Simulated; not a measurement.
Records of electronic-structure calculations.

## SrSnP (P4/nmm): Migdal–Eliashberg transition temperature

The structure is tetragonal, space group P4/nmm (No. 129). Conventional cell: a = 4.318 Å, b = 4.318 Å, c = 8.896 Å, α = 90.00°, β = 90.00°, γ = 90.00°. Nearest to Sr lie 5 P at 3.02 to 3.05 Å. Sn has 1 P at 2.46 Å nearest. Nearest to P lie 1 Sn at 2.46 Å and 5 Sr at 3.02 to 3.05 Å. Farther neighbours are not listed.

```
method                                 : DFT PBEsol, scalar-relativistic, plane waves, PAW; PAW set soft_1
program                                : unnamed code
settings of one run                    : cutoff 420 eV, 6×6×3 k-mesh, Methfessel-Paxton occupations, smearing width 0.2 eV, 12×12×8 scattering mesh, 2×2×1 q-mesh, PAW set soft 1
cost                                   : 6 runs, 19 min in all on 8 threads of Arm Neoverse V1, shared host (the runs of this entry)
notes                                  : The program’s warnings: eigensolver not converged. The q mesh has one point along an axis, so branches along it are rough. The resistivity is not converged: the component that moves most changes by 30 % between the two finest meshes at 300 K. By the run’s own test λ is not converged in the fine mesh: it moves by 50 % between the two finest. The run’s transport test calls it not converged in the mesh; ρ(300 K) moves by 30 % in the component that moves most. These meshes are coarse. μ* is a typed number, phonons are harmonic, and spin fluctuations are left out; [rest of the remark cut]
meshes                                 : q 2×2×1, k 6×6×3, scattering 12×12×8
coupling constant λ                    : 0.501
log mean phonon energy ħω_log          : 9.16 meV
Allen–Dynes Tc at μ* = 0.1             : 1.33 K
Allen–Dynes Tc at μ* = 0.13            : 0.803 K
anisotropic Eliashberg Tc at μ* = 0.1  : 1.41 K
anisotropic Eliashberg Tc at μ* = 0.13 : 0.879 K
```

In the last run (PBEsol, q 2×2×1, k 6×6×3, scattering 12×12×8), with λ = 0.50 and ħω_log = 9.16 meV, Tc at μ* = 0.13 is 0.79 K by McMillan's formula, 0.80 K by Allen and Dynes's and 0.88 K by the anisotropic Eliashberg equations. Raising μ* from 0.10 to 0.16 lowers the Allen–Dynes value from 1.3 to 0.42 K.

[Logs are printed without paths, hosts, clocks, repeated set-up lines and the standing remarks that a program may print on its own settings, such as how far it seeks lower states.]

[Hosts, paths, dates, database ids (printed as entryN), source tags and the programs' standing remarks are cut or masked in the printed files.]
